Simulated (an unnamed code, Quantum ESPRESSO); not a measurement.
# LiCl (P6_3mc): third-order response, part 2 of 3

Wanted: vibrational spectra of LiCl (P6_3mc) from linear and non-linear response.

Quantum ESPRESSO 8.0 development, patched; DFT LDA, scalar-relativistic, plane waves, PseudoDojo norm-conserving pseudopotentials.

So far. Step 2 (A probe with smearing): A gap of 5.5 eV opens on this mesh, so the crystal is taken as an insulator; the start stands at -2.9 GPa. Step 4 (Ground state): The cell stands at -0.13 GPa, close enough for phonons. The relaxed cell has a = 3.798, c = 6.038 Å (conventional setting).

## 5. Zone-centre response

At q = 0 one unit cell holds all displacements; symmetry groups them into irreducible representations that are solved one by one. The response to a field gives ε∞ and the Born charges, which polar modes need. Third-order response adds the Raman tensors.

Input file ph.in:

```
phonons
&INPUTPH
  prefix = 'x'
  outdir = './tmp'
  fildyn = 'g.dyn'
  tr2_ph = 1.0d-18
  epsil  = .true.
  lraman = .true.
  elop   = .true.
/
0.000000000 0.000000000 0.000000000
```

The run is started by

```bash
> OMP_NUM_THREADS=1 mpirun -n 8 ph.x -nk 8 -in ph.in > ph.out
```

What it wrote:

```text
[banners, grids, parts of the stress and lines that vanish by symmetry left out]
[banner, memory and clock lines left out]
Program PHONON v.8.0dev

[...]
(   1q-points):
[...]
Exchange-correlation= PW
                           (   1   4   0   0   0   0   0)
[...]
kinetic-energy cut-off    =      66.0000  Ry
     charge density cut-off    =     264.0000  Ry
     convergence threshold     =      1.0E-18
[...]
Exchange-correlation= PW
                           (   1   4   0   0   0   0   0)
[...]
q = (   0.0000000   0.0000000   0.0000000 )
     13 Sym.Ops. (with q -> -q+G )
     G cutoff =  344.5168  (  36845 G-vectors)     FFT grid: ( 40, 40, 60)
     number of k points=    21
[...]
Mode symmetry, C_6v (6mm)  point group:
[...]
Dielectric constant
[...]
End of electric fields calculation
          Dielectric constant in cartesian axis
          (       2.620537465      -0.000000000       0.000000000 )
          (      -0.000000000       2.620537465       0.000000000 )
          (       0.000000000       0.000000000       2.659487642 )
          Effective charges (d Force / dE) in cartesian axis without acoustic sum rule applied (asr)
           atom    1  Li    Mean Z*:        0.99476
      Ex  (        0.98707       -0.00000        0.00000 )
      Ey  (       -0.00000        0.98707        0.00000 )
      Ez  (       -0.00000       -0.00000        1.01012 )
           atom    2  Li    Mean Z*:        0.99476
      Ex  (        0.98707        0.00000        0.00000 )
      Ey  (        0.00000        0.98707       -0.00000 )
      Ez  (        0.00000        0.00000        1.01012 )
           atom    3  Cl    Mean Z*:       -0.99451
      Ex  (       -0.98697        0.00000        0.00000 )
      Ey  (        0.00000       -0.98697       -0.00000 )
      Ez  (        0.00000       -0.00000       -1.00958 )
           atom    4  Cl    Mean Z*:       -0.99451
      Ex  (       -0.98697        0.00000        0.00000 )
      Ey  (        0.00000       -0.98697        0.00000 )
      Ez  (        0.00000        0.00000       -1.00958 )
          Effective charges Sum: Mean:        0.00050
[...]
Effective charges (d Force / dE) in cartesian axis with asr applied:
           atom    1  Li    Mean Z*:        0.99463
[...]
atom    2  Li    Mean Z*:        0.99463
[...]
atom    3  Cl    Mean Z*:       -0.99463
[...]
atom    4  Cl    Mean Z*:       -0.99463
[...]
Dielectric constant from finite-differences
          (       2.620551436      -0.000000000       0.000000000 )
          (      -0.000000000       2.620551436       0.000000000 )
          (       0.000000000       0.000000000       2.659476473 )
[...]
(       0.000000000       0.000000000      -0.287189027 )
          (       0.000000000       0.000000000       0.000000000 )
          (      -0.287189027       0.000000000       0.000000000 )
          (       0.000000000       0.000000000       0.000000000 )
          (      -0.000000000      -0.000000000      -0.287189027 )
          (       0.000000000      -0.287189027      -0.000000000 )
          (      -0.287189027       0.000000000       0.000000000 )
          (       0.000000000      -0.287189027       0.000000000 )
[...]
(       0.000000000      -0.007448047       0.021826322 )
          (      -0.000000000       0.021826322       0.000000000 )
          (       0.021792853      -0.000000000       0.000000000 )
          (      -0.000000000       0.021792853      -0.000000000 )
          (       0.000000000      -0.000000000      -0.066021326 )
[...]
Representation #   1 mode #   1
[...]
End of self-consistent calculation
     Convergence has been achieved
     Representation #   2 mode #   2
[...]
End of self-consistent calculation
     Convergence has been achieved
     Representation #   3 mode #   3
[...]
End of self-consistent calculation
     Convergence has been achieved
     Representation #   4 mode #   4
[...]
End of self-consistent calculation
     Convergence has been achieved
     Representation #   5 modes #   5   6
[...]
End of self-consistent calculation
     Convergence has been achieved
     Representation #   6 modes #   7   8
[...]
End of self-consistent calculation
     Convergence has been achieved
     Representation #   7 modes #   9  10
[...]
End of self-consistent calculation
     Convergence has been achieved
     Representation #   8 modes #  11  12
[...]
End of self-consistent calculation
     Convergence has been achieved
[...]
Dielectric constant in cartesian axis
          (       2.620537465      -0.000000000       0.000000000 )
          (      -0.000000000       2.620537465       0.000000000 )
          (       0.000000000       0.000000000       2.659487642 )
          Effective charges (d Force / dE) in cartesian axis without acoustic sum rule applied (asr)
           atom    1  Li    Mean Z*:        0.99476
      Ex  (        0.98707       -0.00000        0.00000 )
      Ey  (       -0.00000        0.98707        0.00000 )
      Ez  (       -0.00000       -0.00000        1.01012 )
           atom    2  Li    Mean Z*:        0.99476
      Ex  (        0.98707        0.00000        0.00000 )
      Ey  (        0.00000        0.98707       -0.00000 )
      Ez  (        0.00000        0.00000        1.01012 )
           atom    3  Cl    Mean Z*:       -0.99451
      Ex  (       -0.98697        0.00000        0.00000 )
      Ey  (        0.00000       -0.98697       -0.00000 )
      Ez  (        0.00000       -0.00000       -1.00958 )
           atom    4  Cl    Mean Z*:       -0.99451
      Ex  (       -0.98697        0.00000        0.00000 )
      Ey  (        0.00000       -0.98697        0.00000 )
      Ez  (        0.00000        0.00000       -1.00958 )
          Effective charges Sum: Mean:        0.00050
[...]
Effective charges (d Force / dE) in cartesian axis with asr applied:
           atom    1  Li    Mean Z*:        0.99463
[...]
atom    2  Li    Mean Z*:        0.99463
[...]
atom    3  Cl    Mean Z*:       -0.99463
[...]
atom    4  Cl    Mean Z*:       -0.99463
[...]
q = (    0.000000000   0.000000000   0.000000000 )
[...]
freq (    1) =      -0.032478 [THz] =      -1.083364 [cm-1]
     freq (    2) =      -0.032478 [THz] =      -1.083364 [cm-1]
     freq (    3) =      -0.019401 [THz] =      -0.647141 [cm-1]
     freq (    4) =       2.104032 [THz] =      70.182956 [cm-1]
     freq (    5) =       2.104032 [THz] =      70.182956 [cm-1]
     freq (    6) =       5.737932 [THz] =     191.396800 [cm-1]
     freq (    7) =      10.214060 [THz] =     340.704385 [cm-1]
     freq (    8) =      10.813119 [THz] =     360.686828 [cm-1]
     freq (    9) =      10.813119 [THz] =     360.686828 [cm-1]
     freq (   10) =      10.914105 [THz] =     364.055356 [cm-1]
     freq (   11) =      10.914105 [THz] =     364.055356 [cm-1]
     freq (   12) =      11.770822 [THz] =     392.632375 [cm-1]
[...]
Mode symmetry, C_6v (6mm)  point group:
     freq (   1-   2) =         -1.1  [cm-1]   --> E_1             I+R
     freq (   3-   3) =         -0.6  [cm-1]   --> A_1             I+R
     freq (   4-   5) =         70.2  [cm-1]   --> E_2             R
     freq (   6-   6) =        191.4  [cm-1]   --> B_1
     freq (   7-   7) =        340.7  [cm-1]   --> A_1             I+R
     freq (   8-   9) =        360.7  [cm-1]   --> E_2             R
     freq (  10-  11) =        364.1  [cm-1]   --> E_1             I+R
     freq (  12-  12) =        392.6  [cm-1]   --> B_1
```

This step gave:

| Item | Value |
| --- | --- |
| miss of the charge sum rule | 0.001080 e |
| largest acoustic frequency at the zone centre before the sum rule | -1.08 cm⁻¹ |
| highest optical zone-centre mode (no LO-TO term) | 392.6 cm⁻¹ |
| lowest optical zone-centre mode | 70.18 cm⁻¹ |
| mean high-frequency dielectric constant | 2.634 |
| largest Born charge in size (third of the trace) | 0.9948 e |

Born charge (rows field, columns displacement), before the sum rule (e), principal values of the symmetric part by kind of site:

| atom | atoms with these values | low | middle | high | mean |
| --- | --- | --- | --- | --- | --- |
| Li1 | 2 | 0.99 | 0.99 | 1.01 | 0.99 |
| Cl3 | 2 | -1.01 | -0.99 | -0.99 | -0.99 |

In full for Cl3:

```
-0.99  0.00  0.00
 0.00 -0.99  0.00
 0.00  0.00 -1.01
```

High-frequency dielectric tensor:

```
2.62 0.00 0.00
0.00 2.62 0.00
0.00 0.00 2.66
```

The acoustic modes at Γ come out as far as 1.1 cm⁻¹ from zero, where they should vanish, a small numerical error; the Born charges miss their sum rule by 0.0011 e, which is good.

## 6. Zone-centre analysis

A rigid shift of the crystal must cost nothing, but grids and finite bases break this; the acoustic sum rule is imposed before the matrix is diagonalised again. With Born charges the intensities follow, and the static dielectric tensor.

Input file dynmat.in:

```
&INPUT
  fildyn = 'g.dyn'
  asr    = 'crystal'
  fileig = 'dynmat.eig'
  lperm  = .true.
/
```

The run is started by

```bash
> dynmat.x -in dynmat.in > dynmat.out
```

What it wrote:

```text
[banner, memory and clock lines left out]
Program DYNMAT v.8.0dev

     Reading Dynamical Matrix from file g.dyn
     ...Force constants read
     ...epsilon and Z* read
     ...Raman cross sections read
     Acoustic Sum Rule: || Z*(ASR) - Z*(orig)|| =    5.585257E-04
     Acoustic Sum Rule: ||dyn(ASR) - dyn(orig)||=    3.606723E-06
     A direction for q was not specified:TO-LO splitting will be absent

     Polarizability (A^3 units)
     multiply by 0.647456 for Clausius-Mossotti correction (not under assume_isolated = 'mt')
         9.728148   -0.000000    0.000000
        -0.000000    9.728148    0.000000
         0.000000    0.000000    9.961968

     IR activities are in (D/A)^2/amu units
     Raman activities are in A^4/amu units
     multiply Raman by 0.175728 for Clausius-Mossotti correction (not under assume_isolated = 'mt')

# mode   [cm-1]    [THz]      IR          Raman   depol.fact
    1     -0.00   -0.0000    0.0000         0.0000    0.5260
    2     -0.00   -0.0000    0.0000         0.0000    0.1270
    3      0.00    0.0000    0.0000         0.0000    0.7489
    4     70.18    2.1040    0.0000         0.0508    0.7500
    5     70.18    2.1040    0.0000         0.0508    0.7500
    6    191.40    5.7379    0.0000         0.0000    0.6545
    7    340.71   10.2141    8.1078         2.5118    0.6954
    8    360.69   10.8131    0.0000         0.5735    0.7500
    9    360.69   10.8131    0.0000         0.5735    0.7500
   10    364.05   10.9141    7.7453         0.4403    0.7500
   11    364.05   10.9141    7.7453         0.4403    0.7500
   12    392.63   11.7708    0.0000         0.0000    0.7061

Electronic dielectric permittivity tensor (relative, adimensional)
         2.620537   -0.000000    0.000000
        -0.000000    2.620537    0.000000
         0.000000    0.000000    2.659488

 ... with zone-center polar mode contributions
         4.272805   -0.000000   -0.000000
        -0.000000    4.272805   -0.000000
        -0.000000   -0.000000    4.634247

 )
[end of the log left out, with the tail of the file of modes that dynmat.x writes under the same name]
```

This step gave:

| Quantity | Value |
| --- | --- |
| mean static dielectric constant | 4.393 |

Unit eigenvectors of the mass-weighted matrix after the sum rule; no LO-TO term. The modes at Γ (shares of kinetic energy by element, %):

| mode | frequency (cm⁻¹) | symmetry | Li % | Cl % |
| --- | --- | --- | --- | --- |
| 1 | 0.0 | acoustic | 16 | 84 |
| 2 | 0.0 | acoustic | 16 | 84 |
| 3 | 0.0 | acoustic | 16 | 84 |
| 4 | 70.2 | E2 | 16 | 84 |
| 5 | 70.2 | E2 | 16 | 84 |
| 6 | 191.4 | B1 | 2 | 98 |
| 7 | 340.7 | A1 | 84 | 16 |
| 8 | 360.7 | E2 | 84 | 16 |
| 9 | 360.7 | E2 | 84 | 16 |
| 10 | 364.0 | E1 | 84 | 16 |
| 11 | 364.0 | E1 | 84 | 16 |
| 12 | 392.6 | B1 | 98 | 2 |

Displacements in mode 4 (70.2 cm⁻¹), the largest set to 1:
```
Li1 -0.54 -0.97  0.00
Li2  0.54  0.97  0.00
Cl3  0.56  1.00  0.00
Cl4 -0.56 -1.00  0.00
```

Displacements in mode 6 (191.4 cm⁻¹), the largest set to 1:
```
Li1  0.00  0.00  0.28
Li2  0.00  0.00 -0.28
Cl3  0.00  0.00  1.00
Cl4  0.00  0.00 -1.00
```

Degenerate modes summed, no LO-TO term. Lines of the infrared spectrum (strongest = 100):

| position (cm⁻¹) | lines merged | label | IR intensity, relative |
| --- | --- | --- | --- |
| 70 | 2 | E2 | 0.0 |
| 191 | 1 | B1 | 0.0 |
| 341 | 1 | A1 | 52 |
| 361 | 2 | E2 | 0.0 |
| 364 | 2 | E1 | 100 |
| 393 | 1 | B1 | 0.0 |

Degenerate modes summed. Raman lines, with heights relative to the strongest:

| position (cm⁻¹) | lines merged | label | Raman activity, relative |
| --- | --- | --- | --- |
| 70 | 2 | E2 | 4.0 |
| 191 | 1 | B1 | 0.0 |
| 341 | 1 | A1 | 100 |
| 361 | 2 | E2 | 46 |
| 364 | 2 | E1 | 35 |
| 393 | 1 | B1 | 0.0 |

Static dielectric tensor (ions relaxed, fixed cell):

```
4.27 0.00 0.00
0.00 4.27 0.00
0.00 0.00 4.63
```

The rule moves no optical mode by more than 0.1 cm⁻¹.

## 7. Sum rules set otherwise: a sum rule for molecules or wires on a crystal

This rule also removes rotations, which suits molecules and not a crystal; it is tried to see the harm.

Input file dynmat.in:

```
&INPUT
  fildyn = 'g.dyn'
  asr    = 'zero-dim'
  fileig = 'dynmat.eig'
  lperm  = .true.
/
```

The run is started by

```bash
> dynmat.x -in dynmat.in > dynmat.out
```

What it wrote:

```text
[banner, memory and clock lines left out]
Program DYNMAT v.8.0dev

     Reading Dynamical Matrix from file g.dyn
     ...Force constants read
     ...epsilon and Z* read
     ...Raman cross sections read
     Warning: this looks like a crystal, not a molecule in a box: use asr = 'crystal'
     Acoustic Sum Rule: || Z*(ASR) - Z*(orig)|| =    5.585257E-04
     Acoustic Sum Rule: ||dyn(ASR) - dyn(orig)||=    1.357934E-01
     Message from routine dynmat:
     WARNING: the charges keep any dipole. Ignore the strengths of the modes set to zero; with q typed a rigid rotation may get a frequency
     A direction for q was not specified:TO-LO splitting will be absent

     Polarizability (A^3 units)
     multiply by 0.647456 for Clausius-Mossotti correction (not under assume_isolated = 'mt')
         9.728148   -0.000000    0.000000
        -0.000000    9.728148    0.000000
         0.000000    0.000000    9.961968

     IR activities are in (D/A)^2/amu units
     Raman activities are in A^4/amu units
     multiply Raman by 0.175728 for Clausius-Mossotti correction (not under assume_isolated = 'mt')

# mode   [cm-1]    [THz]      IR          Raman   depol.fact
    1     -0.00   -0.0000    0.1499         0.0983    0.7500
    2     -0.00   -0.0000    0.0009         0.0005    0.7426
    3      0.00    0.0000    0.0049         0.0041    0.7491
    4      0.00    0.0000    0.0647         0.0614    0.7500
    5      0.00    0.0000    0.0766         0.0074    0.7500
    6      0.00    0.0000    0.2561         0.4949    0.7500
    7    166.24    4.9839    0.0150         0.0025    0.7500
    8    335.26   10.0510    3.8866         0.2954    0.7500
    9    340.71   10.2141    8.1078         2.5118    0.6954
   10    355.11   10.6459    7.3419         0.4415    0.7500
   11    377.75   11.3247    3.3939         0.2070    0.7500
   12    382.95   11.4806    0.3002         0.5162    0.7500

Electronic dielectric permittivity tensor (relative, adimensional)
         2.620537   -0.000000    0.000000
        -0.000000    2.620537    0.000000
         0.000000    0.000000    2.659488

 ... with zone-center polar mode contributions
         4.324513   -0.033408   -0.000000
        -0.033408    4.285937    0.000000
        -0.000000    0.000000    4.634247

[end of the log left out, with the tail of the file of modes that dynmat.x writes under the same name]
```

The run ended normally, but on settings that are not sound.

The fault: a sum rule for molecules or wires on a crystal; 3 optical modes are projected out to zero frequency, as if they were rotations.

For a crystal the rule has to be 'simple' or 'crystal'.

Zone-centre frequencies as printed; negative means imaginary. Modes:

| mode | frequency (cm⁻¹) |
| --- | --- |
| 1 | 0 |
| 2 | 0 |
| 3 | 0 |
| 4 | 0 |
| 5 | 0 |
| 6 | 0 |
| 7 | 166.2 |
| 8 | 335.3 |
| 9 | 340.7 |
| 10 | 355.1 |
| 11 | 377.8 |
| 12 | 382.9 |

## 8. The LO-TO splitting (1 0 0)

A longitudinal polar mode sets up a macroscopic field that stiffens it; the term hangs on the direction from which q goes to zero.

Input file dynmat.in:

```
&INPUT
  fildyn = 'g.dyn'
  asr    = 'crystal'
  fileig = 'dynmat.eig'
  q(1)   = 1.0
  q(2)   = 0.0
  q(3)   = 0.0
/
```

The run is started by

```bash
> dynmat.x -in dynmat.in > dynmat.out
```

What it wrote:

```text
[banner, memory and clock lines left out]
Program DYNMAT v.8.0dev

     Reading Dynamical Matrix from file g.dyn
     ...Force constants read
     ...epsilon and Z* read
     ...Raman cross sections read
     Acoustic Sum Rule: || Z*(ASR) - Z*(orig)|| =    5.585257E-04
     Acoustic Sum Rule: ||dyn(ASR) - dyn(orig)||=    3.606723E-06

     Polarizability (A^3 units)
     multiply by 0.647456 for Clausius-Mossotti correction (not under assume_isolated = 'mt')
         9.728148   -0.000000    0.000000
        -0.000000    9.728148    0.000000
         0.000000    0.000000    9.961968

     IR activities are in (D/A)^2/amu units
     Raman activities are in A^4/amu units
     multiply Raman by 0.175728 for Clausius-Mossotti correction (not under assume_isolated = 'mt')

# mode   [cm-1]    [THz]      IR          Raman   depol.fact
    1     -0.00   -0.0000    0.0000         0.0000    0.7330
    2      0.00    0.0000    0.0000         0.0000    0.7481
    3      0.00    0.0000    0.0000         0.0000    0.1237
    4     70.18    2.1040    0.0000         0.0508    0.7500
    5     70.18    2.1040    0.0000         0.0508    0.7500
    6    191.40    5.7379    0.0000         0.0000    0.7303
    7    340.71   10.2141    8.1078         2.5118    0.6954
    8    360.69   10.8131    0.0000         0.5735    0.7500
    9    360.69   10.8131    0.0000         0.5735    0.7500
   10    364.05   10.9141    7.7453         0.4403    0.7500
   11    392.63   11.7708    0.0000         0.0000    0.6957
   12    464.87   13.9363    7.7453         0.4403    0.7500

[end of the log left out, with the tail of the file of modes that dynmat.x writes under the same name]
```

Numbers from this step:

| Quantity | Value |
| --- | --- |
| highest mode moved by the LO-TO term | 464.9 cm⁻¹ |

Zone-centre frequencies as printed; negative means imaginary. Modes:

| mode | frequency (cm⁻¹) |
| --- | --- |
| 1 | 0 |
| 2 | 0 |
| 3 | 0 |
| 4 | 70.18 |
| 5 | 70.18 |
| 6 | 191.4 |
| 7 | 340.7 |
| 8 | 360.7 |
| 9 | 360.7 |
| 10 | 364.1 |
| 11 | 392.6 |
| 12 | 464.9 |

The field moves one mode, from 364 to 465 cm⁻¹; the others stay.

## 9. Modes along a direction of q (0 0 1)

Input file dynmat.in:

```
&INPUT
  fildyn = 'g.dyn'
  asr    = 'crystal'
  fileig = 'dynmat.eig'
  q(1)   = 0.0
  q(2)   = 0.0
  q(3)   = 1.0
/
```

The run is started by

```bash
> dynmat.x -in dynmat.in > dynmat.out
```

What it wrote:

```text
[banner, memory and clock lines left out]
Program DYNMAT v.8.0dev

     Reading Dynamical Matrix from file g.dyn
     ...Force constants read
     ...epsilon and Z* read
     ...Raman cross sections read
     Acoustic Sum Rule: || Z*(ASR) - Z*(orig)|| =    5.585257E-04
     Acoustic Sum Rule: ||dyn(ASR) - dyn(orig)||=    3.606723E-06

     Polarizability (A^3 units)
     multiply by 0.647456 for Clausius-Mossotti correction (not under assume_isolated = 'mt')
         9.728148   -0.000000    0.000000
        -0.000000    9.728148    0.000000
         0.000000    0.000000    9.961968

     IR activities are in (D/A)^2/amu units
     Raman activities are in A^4/amu units
     multiply Raman by 0.175728 for Clausius-Mossotti correction (not under assume_isolated = 'mt')

# mode   [cm-1]    [THz]      IR          Raman   depol.fact
    1     -0.00   -0.0000    0.0000         0.0000    0.7481
    2     -0.00   -0.0000    0.0000         0.0000    0.3182
    3     -0.00   -0.0000    0.0000         0.0000    0.1372
    4     70.18    2.1040    0.0000         0.0508    0.7500
    5     70.18    2.1040    0.0000         0.0508    0.7500
    6    191.40    5.7379    0.0000         0.0000    0.6930
    7    360.69   10.8131    0.0000         0.5735    0.7500
    8    360.69   10.8131    0.0000         0.5735    0.7500
    9    364.05   10.9141    7.7453         0.4403    0.7500
   10    364.05   10.9141    7.7453         0.4403    0.7500
   11    392.63   11.7708    0.0000         0.0000    0.7246
   12    449.75   13.4831    8.1078         2.5118    0.6954

[end of the log left out, with the tail of the file of modes that dynmat.x writes under the same name]
```

Read from the output:

* highest mode moved by the LO-TO term: 449.8 cm⁻¹

Zone-centre frequencies as printed; negative means imaginary. Modes:

| mode | frequency (cm⁻¹) |
| --- | --- |
| 1 | 0 |
| 2 | 0 |
| 3 | 0 |
| 4 | 70.18 |
| 5 | 70.18 |
| 6 | 191.4 |
| 7 | 360.7 |
| 8 | 360.7 |
| 9 | 364.1 |
| 10 | 364.1 |
| 11 | 392.6 |
| 12 | 449.8 |

The field moves one mode, from 341 to 450 cm⁻¹; the others stay.

(Part 2 of 3 ends here.)

[Host names and launcher messages were left out of these logs when they were recorded.]

[Logs are printed without paths, hosts, clocks, repeated set-up lines and the standing remarks that a program may print on its own settings, such as how far it seeks lower states.]

[Hosts, paths, dates, database ids (printed as entryN), source tags and the programs' standing remarks are cut or masked in the printed files.]
